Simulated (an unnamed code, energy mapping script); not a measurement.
## LaCrAsO: J from the energies of magnetic orders

How strongly do the moments of LaCrAsO couple under LDA? The plan is to run several orders and fit a Heisenberg model.

Calculated with the unnamed code; LDA, occupation width 0.2 eV, low accuracy preset; plane waves, collinear spin, no spin–orbit coupling.

In doubt: warnings of the run leave room for a lower electronic state (steps 2, 4, 5), so energies may not be the lowest and differences between runs may mislead.

### Step 1. Set-up

Symmetry: P4/nmm, No. 129, tetragonal system. Conventional cell: a = 4.041 Å, b = 4.041 Å, c = 8.986 Å, α = 90.00°, β = 90.00°, γ = 90.00°. La has 4 O at 2.36 Å nearest. Nearest to Cr lie 4 As at 2.49 Å. Nearest to As lie 4 Cr at 2.49 Å. O has 4 La at 2.36 Å nearest. Farther neighbours and most contacts between anions are not listed.

Coordinates:

```cif
data_structure
_symmetry_space_group_name_H-M 'P4/nmm:1'
_symmetry_Int_Tables_number 129
_cell_length_a 4.0412
_cell_length_b 4.0412
_cell_length_c 8.9863
_cell_angle_alpha 90.000
_cell_angle_beta 90.000
_cell_angle_gamma 90.000
_cell_volume 146.76
loop_
_atom_site_label
_atom_site_type_symbol
_atom_site_symmetry_multiplicity
_atom_site_Wyckoff_symbol
_atom_site_fract_x
_atom_site_fract_y
_atom_site_fract_z
_atom_site_occupancy
La1 La 2 c 0.50000 0.00000 0.13650 1
Cr1 Cr 2 b 0.00000 0.00000 0.50000 1
As1 As 2 c 0.50000 0.00000 0.66250 1
O1 O 2 a 0.00000 0.00000 0.00000 1
```

A plain semilocal functional is the cheapest rung. It tends to spread open shells too far. Settings are also changed on purpose: occupation width 0.2 eV, low accuracy preset.

### Step 2. Order 1: parallel, cell A of 8 atoms

Each cell gets its own parallel run on the same mesh, so that most of the mesh error cancels in the differences.

Input file input.yaml:

```yaml
crystal:
  lattice:
    - [4.0412, 0.0, 0.0]
    - [0.0, 4.0412, 0.0]
    - [0.0, 0.0, 8.9863]
  atoms:
    - { symbol: La, position: [0.5, 0.0, 0.1365] }
    - { symbol: La, position: [0.0, 0.5, 0.8635] }
    - { symbol: Cr, position: [0.0, 0.0, 0.5], spin: 2.5 }
    - { symbol: Cr, position: [0.5, 0.5, 0.5], spin: 2.5 }
    - { symbol: As, position: [0.5, 0.0, 0.6625] }
    - { symbol: As, position: [0.0, 0.5, 0.3375] }
    - { symbol: O, position: [0.0, 0.0, 0.0] }
    - { symbol: O, position: [0.5, 0.5, 0.0] }
magnetization:
  spin_polarized: true
kpoints:
  mp_grid: { grid: [8, 8, 4] }
hamiltonian:
  xc: lda
scf:
  occupations: { method: fermi_dirac, width: 0.2 }
output:
  eigenvalues: true
accuracy: low
```

The run is started by

```console
$ dft run input.yaml --threads 4 --pin off --max-ram 14336MiB --backend cpu --events-out ev --progress --plain --runs-dir out
```

Numbers of over 12 decimals in the logs are rounded to 6 here.

The program printed:

```text
band count auto-derived: 62 (N_el = 92.0; filled up to band 46; 59 by the electrons, moments and atoms)
Engine: dft, aarch64-unknown-linux-gnu
Pseudopotentials: kind: paw
Pseudopotential: La, paw, valence charge 11, recommended cutoff 420 eV (normal), La.paw
Pseudopotential: Cr, paw, valence charge 14, recommended cutoff 420 eV (normal), Cr.paw
Pseudopotential: As, paw, valence charge 15, recommended cutoff 420 eV (normal), As.paw
Pseudopotential: O, paw, valence charge 6, recommended cutoff 420 eV (normal), O.paw
Functional definition: SPW92
  exchange = slater_x
  correlation = pw_c
Crystal: 8 atoms, lattice volume = 146.758 Å³
Basis set: ecut = 420 eV, 2887 PW (Γ)
Bands: 62, of which v1, the nominal top of the filled ones, is band 46 counted from 1 (45 counted from 0)
Symmetry: 16 space group operations
Space group: P4/nmm (ITA 129), of the structure as read, at distance tolerance 5.3e-5 Å
Magnetic group: BNS 129.411 (UNI 1071), of the structure as read, at distance tolerance 5.3e-5 Å
k-points: 45 of 256
Non-local potential: La, projectors of the file, l = 0: 3, l = 1: 2, l = 2: 2, l = 3: 3
Non-local potential: Cr, projectors of the file, l = 0: 3, l = 1: 2, l = 2: 3, l = 3: 1
Non-local potential: As, projectors of the file, l = 0: 2, l = 1: 2, l = 2: 3, l = 3: 1
Non-local potential: O, projectors of the file, l = 0: 2, l = 1: 2, l = 2: 1
PAW form: soft (Blöchl's): semilocal exchange-correlation on the pseudo side does not see the compensation charge
PAW frozen core: La, regenerated for the run's functional, and the local potential with it (the file was generated under x = pbe(κ = 0.804, μ = 0.219515), c = pbe(β = 0.066725))
PAW frozen core: Cr, regenerated for the run's functional, and the local potential with it (the file was generated under x = pbe(κ = 0.804, μ = 0.219515), c = pbe(β = 0.066725))
PAW frozen core: As, regenerated for the run's functional, and the local potential with it (the file was generated under x = pbe(κ = 0.804, μ = 0.219515), c = pbe(β = 0.066725))
PAW frozen core: O, regenerated for the run's functional, and the local potential with it (the file was generated under x = pbe(κ = 0.804, μ = 0.219515), c = pbe(β = 0.066725))
PAW one-centre angular grid: La, 590 points (default); XC on 64 Gauss nodes
PAW one-centre angular grid: Cr, 590 points (default); XC on 64 Gauss nodes
PAW one-centre angular grid: As, 590 points (default); XC on 64 Gauss nodes
PAW one-centre angular grid: O, 110 points (default); XC on 64 Gauss nodes
Initial density: superposition of atomic densities (chi_scale 0.1, normalization cell, long waves 39 % of neutral atoms (reshape's long-wave potential 1.39 eV rms, cloud 2.73 Å wide))
Starting moments: Σ|m| = 5 μB on 2 of 8 sites
Initial wavefunctions: pseudopotential atomic-orbital guess
Functional: x = slater, c = lda
SCF iter   1: F=—  HF=-29471.576756 eV  |F-HF|=—  |Δ(HF+E_count)|=         —  Δρ=6.56e-2 (↑6.56e-2 ↓6.26e-2)  dr2=5.24e1  dr2_m=9.57e-1  M=2.939 μB ∫|m|=3.184 μB  β_m=0.30  ethr=3.10e-3  ⟨swp⟩=5.1  Hψ=19918  notcnv=0
Mixer restart at iter 1: flushing history
preconditioner: auto → Kerker (q_TF=auto, 2.524 Å⁻¹)  [metal: Δε(μ)=0.007 eV  Ē_g=9.208 eV  σ=0.200 eV  W_gap=0.01  n_scr=38 (ndim 8)  ℏωp=22.1 eV  f_vac=0.000  D(μ)=7.45/eV (n_scr^D=56)]
spin=Collinear: Kerker preconditioning applied to the charge; magnetization (m = ρ↑ − ρ↓) channel mixes plain (no charge-response kernel on spin).
SCF iter   2: F=—  HF=-29467.712450 eV  |F-HF|=—  |Δ(HF+E_count)|=    3.86e0  Δρ=2.36e-2 (↑2.36e-2 ↓1.98e-2)  dr2=9.63e0  dr2_m=1.73e-1  M=3.404 μB ∫|m|=3.677 μB  β_m=0.33  ethr=3.10e-3  ⟨swp⟩=3.6  Hψ=12072  notcnv=0
SCF iter   3: F=—  HF=-29466.831522 eV  |F-HF|=—  |Δ(HF+E_count)|=   8.81e-1  Δρ=1.39e-2 (↑1.16e-2 ↓1.39e-2)  dr2=7.43e0  dr2_m=1.89e-2  M=3.637 μB ∫|m|=3.957 μB  β_m=0.45  ethr=3.10e-3  ⟨swp⟩=2.0  Hψ=8031  notcnv=0
SCF iter   4: F=—  HF=-29465.965231 eV  |F-HF|=—  |Δ(HF+E_count)|=   8.66e-1  Δρ=7.50e-3 (↑7.31e-3 ↓7.50e-3)  dr2=3.51e0  dr2_m=2.97e-3  M=3.691 μB ∫|m|=4.077 μB  β_m=0.50  ethr=3.10e-3  ⟨swp⟩=3.2  Hψ=9353  notcnv=0
SCF iter   5: F=—  HF=-29465.491360 eV  |F-HF|=—  |Δ(HF+E_count)|=   4.74e-1  Δρ=6.85e-3 (↑6.85e-3 ↓5.70e-3)  dr2=1.03e0  dr2_m=1.35e-2  M=3.792 μB ∫|m|=4.235 μB  β_m=0.63  ethr=3.10e-3  ⟨swp⟩=3.0  Hψ=9493  notcnv=0
SCF iter   6: F=—  HF=-29465.337840 eV  |F-HF|=—  |Δ(HF+E_count)|=   1.54e-1  Δρ=4.98e-3 (↑4.98e-3 ↓2.99e-3)  dr2=1.87e-1  dr2_m=9.86e-3  M=3.687 μB ∫|m|=4.125 μB  β_m=0.77  ethr=1.12e-3  ⟨swp⟩=3.2  Hψ=8859  notcnv=0  defer=1
SCF iter   7: F=—  HF=-29465.300295 eV  |F-HF|=—  |Δ(HF+E_count)|=         —  Δρ=2.02e-3 (↑1.62e-3 ↓2.02e-3)  dr2=6.06e-2  dr2_m=3.34e-4  M=3.687 μB ∫|m|=4.100 μB  β_m=0.77  ethr=2.03e-4  ⟨swp⟩=2.1  Hψ=9248  notcnv=0
Mixer restart at iter 7: flushing history
SCF iter   8: F=—  HF=-29465.299545 eV  |F-HF|=—  |Δ(HF+E_count)|=   7.50e-4  Δρ=1.66e-3 (↑1.66e-3 ↓1.49e-3)  dr2=2.91e-2  dr2_m=6.42e-4  M=3.658 μB ∫|m|=4.073 μB  β_m=0.69  ethr=6.59e-5  ⟨swp⟩=2.0  Hψ=9033  notcnv=0
[...]
SCF iter  10: F=—  HF=-29465.291407 eV  |F-HF|=—  |Δ(HF+E_count)|=   3.36e-3  Δρ=1.05e-3 (↑1.05e-3 ↓4.17e-4)  dr2=7.46e-3  dr2_m=2.87e-4  M=3.656 μB ∫|m|=4.074 μB  β_m=0.67  ethr=2.75e-5  ⟨swp⟩=2.0  Hψ=6480  notcnv=0
SCF iter  11: F=—  HF=-29465.289599 eV  |F-HF|=—  |Δ(HF+E_count)|=   1.81e-3  Δρ=3.24e-4 (↑3.24e-4 ↓2.84e-4)  dr2=1.47e-3  dr2_m=8.45e-5  M=3.673 μB ∫|m|=4.090 μB  β_m=0.70  ethr=8.11e-6  ⟨swp⟩=2.1  Hψ=9984  notcnv=0
SCF iter  12: F=—  HF=-29465.289478 eV  |F-HF|=—  |Δ(HF+E_count)|=   1.21e-4  Δρ=3.03e-4 (↑3.03e-4 ↓1.20e-4)  dr2=4.10e-4  dr2_m=1.83e-5  M=3.664 μB ∫|m|=4.081 μB  β_m=0.71  ethr=1.60e-6  ⟨swp⟩=2.1  Hψ=6938  notcnv=0
SCF iter  13: F=—  HF=-29465.289439 eV  |F-HF|=—  |Δ(HF+E_count)|=   3.92e-5  Δρ=1.03e-4 (↑1.03e-4 ↓9.13e-5)  dr2=4.10e-5  dr2_m=3.29e-7  M=3.667 μB ∫|m|=4.084 μB  β_m=0.64  ethr=4.46e-7  ⟨swp⟩=3.0  Hψ=11196  notcnv=0
SCF iter  14: F=—  HF=-29465.289430 eV  |F-HF|=—  |Δ(HF+E_count)|=   9.06e-6  Δρ=5.90e-5 (↑5.90e-5 ↓1.99e-5)  dr2=9.00e-6  dr2_m=9.53e-7  M=3.667 μB ∫|m|=4.083 μB  β_m=0.82  ethr=4.45e-8  ⟨swp⟩=2.0  Hψ=9061  notcnv=0
SCF iter  15: F=—  HF=-29465.289431 eV  |F-HF|=—  |Δ(HF+E_count)|=   1.23e-6  Δρ=8.65e-6 (↑8.65e-6 ↓6.89e-6)  dr2=6.24e-7  dr2_m=5.86e-9  M=3.667 μB ∫|m|=4.083 μB  β_m=0.91  ethr=9.79e-9  ⟨swp⟩=2.7  Hψ=9243  notcnv=0
SCF iter  16: F=—  HF=-29465.289431 eV  |F-HF|=—  |Δ(HF+E_count)|=   6.97e-8  Δρ=5.40e-6 (↑5.40e-6 ↓2.20e-6)  dr2=5.23e-8  dr2_m=1.20e-8  M=3.667 μB ∫|m|=4.083 μB  β_m=0.96  ethr=6.79e-10  ⟨swp⟩=2.0  Hψ=9139  notcnv=0
iter 17 met the thresholds in force, and the SCF goes on: an eigenvalue changes by 0.55 meV, over its tolerance of 0.50 meV (output.eigenvalues, Limitations)
SCF iter  17: F=-29465.289431 eV  HF=-29465.289431 eV  |F-HF|=1.42e-8  |Δ(HF+E_count)|=   7.15e-9  Δρ=2.07e-6 (↑2.07e-6 ↓8.32e-7)  dr2=1.39e-8  dr2_m=6.90e-10  M=3.667 μB ∫|m|=4.083 μB  β_m=0.91  ethr=5.69e-11  ⟨swp⟩=6.0  Hψ=20855  notcnv=0
SCF iter  18: F=-29465.289431 eV  HF=-29465.289431 eV  |F-HF|=1.42e-10  |Δ(HF+E_count)|=   1.72e-9  Δρ=2.59e-7 (↑2.59e-7 ↓1.97e-7)  dr2=2.16e-10  dr2_m=5.05e-12  M=3.667 μB ∫|m|=4.083 μB  ethr=1.51e-11  ⟨swp⟩=1.0  Hψ=13520  notcnv=0
SCF 1 converged in 18 iterations: F = -29465.289431 eV  dr2 = 2.16e-10
  greatest PAW one-centre occupation: 1.000 electrons in one spin orbital (limit 2), on the Cr atom at site 3 (counted from 0), in its partial waves of l = 0
WARN: an SCF from antiferromagnetic starting moments (0.00, 0.00, -2.50, 2.50, 0.00, 0.00, 0.00, 0.00 Bohr magnetons, atom by atom) was not made, by what the run has read of turns of its moments that order reads lower: the deck asks for what bars it, or types moments that do (magnetization.spin_polarized, in the input reference, names some of the keys), or the run goes by scf.lower_state_search: light, the default, which as a rule tries one only behind a close that has lost an order of both signs, or on which an open d or half-filled 4f shell of a PAW file has lost a moment that was set nearer to Hund's than to what is left; [rest of the remark cut]
SCF converged after 18 iterations
an eigenvalue changed by more than its tolerance at an iteration that met the thresholds in force, so the SCF went on 1 time: the last check found none over its tolerance
Magnetization: 3.6667 μB (47.8333 up, 44.1667 down)
Absolute magnetization: 4.0829 μB (∫|ρ↑−ρ↓|, with the PAW one-centre terms)
Spin contamination: 0.1127 ħ² per cell (⟨S²⟩ above its minimum at these occupations)
Per-site moments (μB) at R_I (Å): [(-0.00394735, 0.975058), (-0.00394735, 0.975058), (1.709480, 1.028377), (1.709480, 1.028377), (-0.054127, 1.028377), (-0.054127, 1.028377), (-0.000225784, 0.975058), (-0.000225784, 0.975058)]
Free energy (F): -29465.289431 eV
Harris-Foulkes:  -29465.289431 eV  (|F-HF|=1.42e-10)
Internal energy: -29464.654813 eV  (E = F + TS)
E sigma→0 (E₀):  -29464.972122 eV
Entropy (-TS):   -0.634619 eV (-79.327 meV/atom)
Fermi energy:    12.051339 eV
--- Per-component energies (eV) ---
  E_band       = -914.199055
  E_kinetic    = 1627.755526
  E_local      = -9444.219888  (includes V_loc(G=0)·N_el)
  E_nonlocal   = -858.099792
  E_hartree    = 4499.500809
  E_xc         = -856.739828
  E_vxc        = -995.954969  (∫ρ·V_xc dr)
  E_paw        = -16577.358022  (= ΣΔE_a)
  E_vpaw       = -242.686996  (= ΣTr[D̂ρ^β])
  E_aug_tail   = 0.005558  (compensation charges beyond the density's cutoff)
  E_ewald      = -7861.219160
  E_core_change = 5.719985  (= ΣΔE_core)
  E_smearing   = -0.634619  (= −TS)
  E_closure    = -0.000000  (closes the sum)
  Σ components = -29465.289431   (vs F -29465.289431, Δ=0.00e0)
--- Band table (eV; the first three rows and the last of 90) ---
  k-point 0 ↑: bands = [... 42 lower, 9.8993, 11.1289, 11.3181, 12.2371, 12.2371, 12.2522, 12.5027, 13.1949, ... 12 higher]
  k-point 1 ↑: bands = [... 42 lower, 9.9625, 11.1739, 11.3853, 12.2407, 12.2407, 12.2516, 12.2701, 13.1949, ... 12 higher]
  k-point 2 ↑: bands = [... 42 lower, 10.0164, 11.2217, 11.4993, 12.0109, 12.2449, 12.2449, 12.2508, 13.1948, ... 12 higher]
  k-point 44 ↓: bands = [... 42 lower, 11.2152, 11.2152, 11.5896, 11.5896, 12.9120, 12.9120, 13.4116, 13.4116, ... 12 higher]
```

It took 35 s on 4 threads of Arm Neoverse V1, shared host; peak memory 0.97 GiB.

The column dr2 measures how far the density is from self-consistency, as an energy; F and HF (Harris–Foulkes) agree once it is small.

The run ends ferromagnetic.

### Step 3. Run 2 (compensated +−; cell A, 8 atoms)

This order reverses 4 of the 4 neighbours at 2.86 Å, 0 of the 4 neighbours at 4.04 Å and 0 of the 4 neighbours at 5.71 Å, counted for an average magnetic atom.

input.yaml, as its differences from that of step 2:

```diff
@@ -9,3 +9,3 @@
     - { symbol: Cr, position: [0.0, 0.0, 0.5], spin: 2.5 }
-    - { symbol: Cr, position: [0.5, 0.5, 0.5], spin: 2.5 }
+    - { symbol: Cr, position: [0.5, 0.5, 0.5], spin: -2.5 }
     - { symbol: As, position: [0.5, 0.0, 0.6625] }
```

The program printed:

```text
[...]
Crystal: 8 atoms, lattice volume = 146.758 Å³
Basis set: ecut = 420 eV, 2887 PW (Γ)
Bands: 62, of which v1, the nominal top of the filled ones, is band 46 counted from 1 (45 counted from 0)
Symmetry: 8 space group operations
[...]
k-points: 45 of 256 (time reversal used)
[...]
Starting moments: Σ|m| = 5 μB on 2 of 8 sites
Starting magnetic order: antiferromagnet; an inversion exchanges its spin sublattices: spin-degenerate at every k-point
[...]
SCF iter   1: F=—  HF=-29471.594910 eV  |F-HF|=—  |Δ(HF+E_count)|=         —  Δρ=6.20e-2 (↑6.20e-2 ↓6.20e-2)  dr2=5.24e1  dr2_m=5.76e-1  M=-0.000 μB ∫|m|=3.490 μB  β_m=0.30  ethr=3.10e-3  ⟨swp⟩=5.1  Hψ=20285  notcnv=0
[...]
SCF iter  17: F=-29465.449426 eV  HF=-29465.449426 eV  |F-HF|=2.27e-8  |Δ(HF+E_count)|=   2.45e-9  Δρ=1.79e-6 (↑1.37e-6 ↓1.79e-6)  dr2=2.45e-8  dr2_m=1.08e-10  M=-0.000 μB ∫|m|=5.020 μB  ethr=4.18e-11  ⟨swp⟩=5.5  Hψ=19107  notcnv=0
SCF 1 converged in 17 iterations: F = -29465.449426 eV  dr2 = 2.45e-8
[...]
SCF converged after 17 iterations
Magnetization: -0.0000 μB (46.0000 up, 46.0000 down)
Absolute magnetization: 5.0289 μB (∫|ρ↑−ρ↓|, with the PAW one-centre terms)
[...]
Per-site moments (μB) at R_I (Å): [(-1.6758695733868178e-8, 0.975058), (-1.6758695463237597e-8, 0.975058), (2.119559, 1.028377), (-2.119576, 1.028377), (-3.643913693285106e-7, 1.028377), (-3.643913694024301e-7, 1.028377), (-0.00716556, 0.975058), (0.00716554, 0.975058)]
Free energy (F): -29465.449426 eV
[...]
Internal energy: -29464.929426 eV  (E = F + TS)
E sigma→0 (E₀):  -29465.189426 eV
Entropy (-TS):   -0.520000 eV (-65.000 meV/atom)
Fermi energy:    11.962024 eV
[...]
--- Band table (eV; the first three rows and the last of 90) ---
  k-point 0 ↑: bands = [... 42 lower, 10.1583, 11.0571, 12.4657, 12.4848, 12.6950, 12.6950, 13.0697, 14.0036, ... 12 higher]
  k-point 1 ↑: bands = [... 42 lower, 10.1583, 11.1218, 12.2402, 12.5576, 12.6880, 12.6880, 13.0637, 13.7871, ... 12 higher]
  k-point 2 ↑: bands = [... 42 lower, 10.1859, 11.2072, 12.0308, 12.6218, 12.6811, 12.6811, 13.0600, 13.5850, ... 12 higher]
  k-point 44 ↓: bands = [... 42 lower, 10.5064, 10.5064, 10.5217, 10.9414, 11.3124, 12.7277, 12.7277, 12.9483, ... 12 higher]
```

Run time: 49 s. Hardware: 4 threads; peak memory 0.92 GiB.

The run ends antiferromagnetic, 108.65 meV a magnetic atom below the parallel order of its cell (energies taken at zero occupation width, not the printed F).

### Step 4. Parallel start in cell B (16 atoms)

The parallel order again, as the reference for this cell.

Input file input.yaml:

```yaml
crystal:
  lattice:
    - [-4.0412, 0.0, 0.0]
    - [0.0, -8.0824, 0.0]
    - [0.0, 4.0412, 8.9863]
  atoms:
    - { symbol: La, position: [0.5, 0.56825, 0.1365] }
    - { symbol: La, position: [0.5, 0.06825, 0.1365] }
    - { symbol: La, position: [0.0, 0.68175, 0.8635] }
    - { symbol: La, position: [0.0, 0.18175, 0.8635] }
    - { symbol: Cr, position: [0.0, 0.75, 0.5], spin: 2.5 }
    - { symbol: Cr, position: [0.0, 0.25, 0.5], spin: 2.5 }
    - { symbol: Cr, position: [0.5, 0.5, 0.5], spin: 2.5 }
    - { symbol: Cr, position: [0.5, 0.0, 0.5], spin: 2.5 }
    - { symbol: As, position: [0.5, 0.83125, 0.6625] }
    - { symbol: As, position: [0.5, 0.33125, 0.6625] }
    - { symbol: As, position: [0.0, 0.41875, 0.3375] }
    - { symbol: As, position: [0.0, 0.91875, 0.3375] }
    - { symbol: O, position: [0.0, 0.5, 0.0] }
    - { symbol: O, position: [0.0, 0.0, 0.0] }
    - { symbol: O, position: [0.5, 0.25, 0.0] }
    - { symbol: O, position: [0.5, 0.75, 0.0] }
magnetization:
  spin_polarized: true
kpoints:
  mp_grid: { grid: [8, 4, 4] }
hamiltonian:
  xc: lda
scf:
  occupations: { method: fermi_dirac, width: 0.2 }
output:
  eigenvalues: true
accuracy: low
```

The program printed:

```text
[...]
Crystal: 16 atoms, lattice volume = 293.516 Å³
Basis set: ecut = 420 eV, 5731 PW (Γ)
Bands: 124, of which v1, the nominal top of the filled ones, is band 92 counted from 1 (91 counted from 0)
Symmetry: 16 space group operations
[...]
k-points: 35 of 128
[...]
Starting moments: Σ|m| = 10 μB on 4 of 16 sites
[...]
k-point 0 ↑: bands = [... 88 lower, 11.1092, 11.1289, 11.2512, 11.2512, 11.3181, 12.2371, 12.2371, 12.2522, ... 28 higher]
  k-point 1 ↑: bands = [... 88 lower, 11.1146, 11.1739, 11.2602, 11.2602, 11.3853, 12.2407, 12.2407, 12.2516, ... 28 higher]
  k-point 2 ↑: bands = [... 88 lower, 11.1199, 11.2217, 11.2701, 11.2701, 11.4993, 12.0109, 12.2449, 12.2449, ... 28 higher]
  k-point 34 ↓: bands = [... 88 lower, 11.9505, 11.9505, 12.0023, 12.0023, 13.0171, 13.0171, 13.0471, 13.0471, ... 28 higher]
[key lines of the parts left out:]
SCF converged after 19 iterations
Magnetization: 7.3334 μB (95.6667 up, 88.3333 down)
Free energy (F): -58930.578973 eV
Fermi energy:    12.051331 eV
```

Run time: 1.8 min. Hardware: 4 threads; peak memory 2.4 GiB; 6.9 min of CPU time.

The run ends ferromagnetic. For each magnetic atom its energy differs from the parallel run of the first cell by -0.03 meV, an error that one common reference would have brought in.

### Step 5. Run 4 (compensated +−+−; cell B, 16 atoms)

This order reverses 2 of the 4 neighbours at 2.86 Å, 2 of the 4 neighbours at 4.04 Å and 4 of the 4 neighbours at 5.71 Å, counted for an average magnetic atom.

input.yaml, as its differences from that of step 4:

```diff
@@ -11,5 +11,5 @@
     - { symbol: Cr, position: [0.0, 0.75, 0.5], spin: 2.5 }
-    - { symbol: Cr, position: [0.0, 0.25, 0.5], spin: 2.5 }
+    - { symbol: Cr, position: [0.0, 0.25, 0.5], spin: -2.5 }
     - { symbol: Cr, position: [0.5, 0.5, 0.5], spin: 2.5 }
-    - { symbol: Cr, position: [0.5, 0.0, 0.5], spin: 2.5 }
+    - { symbol: Cr, position: [0.5, 0.0, 0.5], spin: -2.5 }
     - { symbol: As, position: [0.5, 0.83125, 0.6625] }
```

The program printed:

```text
[...]
Crystal: 16 atoms, lattice volume = 293.516 Å³
Basis set: ecut = 420 eV, 5731 PW (Γ)
Bands: 124, of which v1, the nominal top of the filled ones, is band 92 counted from 1 (91 counted from 0)
Symmetry: 4 space group operations
[...]
k-points: 50 of 128
[...]
Starting moments: Σ|m| = 10 μB on 4 of 16 sites
[...]
k-point 0 ↑: bands = [... 88 lower, 11.4050, 11.5787, 11.7017, 12.2657, 12.3111, 12.6308, 12.7612, 12.8593, ... 28 higher]
  k-point 1 ↑: bands = [... 88 lower, 11.4104, 11.5771, 11.6884, 12.2272, 12.3294, 12.5011, 12.7655, 12.8515, ... 28 higher]
  k-point 2 ↑: bands = [... 88 lower, 11.4163, 11.5752, 11.6518, 12.1562, 12.2868, 12.4977, 12.7708, 12.8408, ... 28 higher]
  k-point 49 ↓: bands = [... 88 lower, 11.1163, 11.1163, 11.6036, 11.6036, 12.0323, 12.0323, 12.1923, 12.1923, ... 28 higher]
[key lines of the parts left out:]
SCF converged after 16 iterations
Magnetization: 0.0000 μB (92.0000 up, 92.0000 down)
Free energy (F): -58930.552590 eV
Fermi energy:    12.016109 eV
```

Elapsed: 98 s, on 4 threads; peak memory 2.6 GiB; 6.4 min of CPU time.

The run ends antiferromagnetic, 15.73 meV a magnetic atom above the parallel order of its cell (energies taken at zero occupation width, not the printed F).

(Continued in part 2 of 2.)

[Logs and program files are shortened in this print: banners, set-up blocks, solver, clock and traceback lines can be left out without a mark of their own.]

[Logs are printed without paths, hosts, clocks, repeated set-up lines and the standing remarks that a program may print on its own settings, such as how far it seeks lower states.]

[Hosts, paths, dates, database ids (printed as entryN), source tags and the programs' standing remarks are cut or masked in the printed files.]

[Where a cell is said to come from a database of computed structures, the database is the Materials Project.]
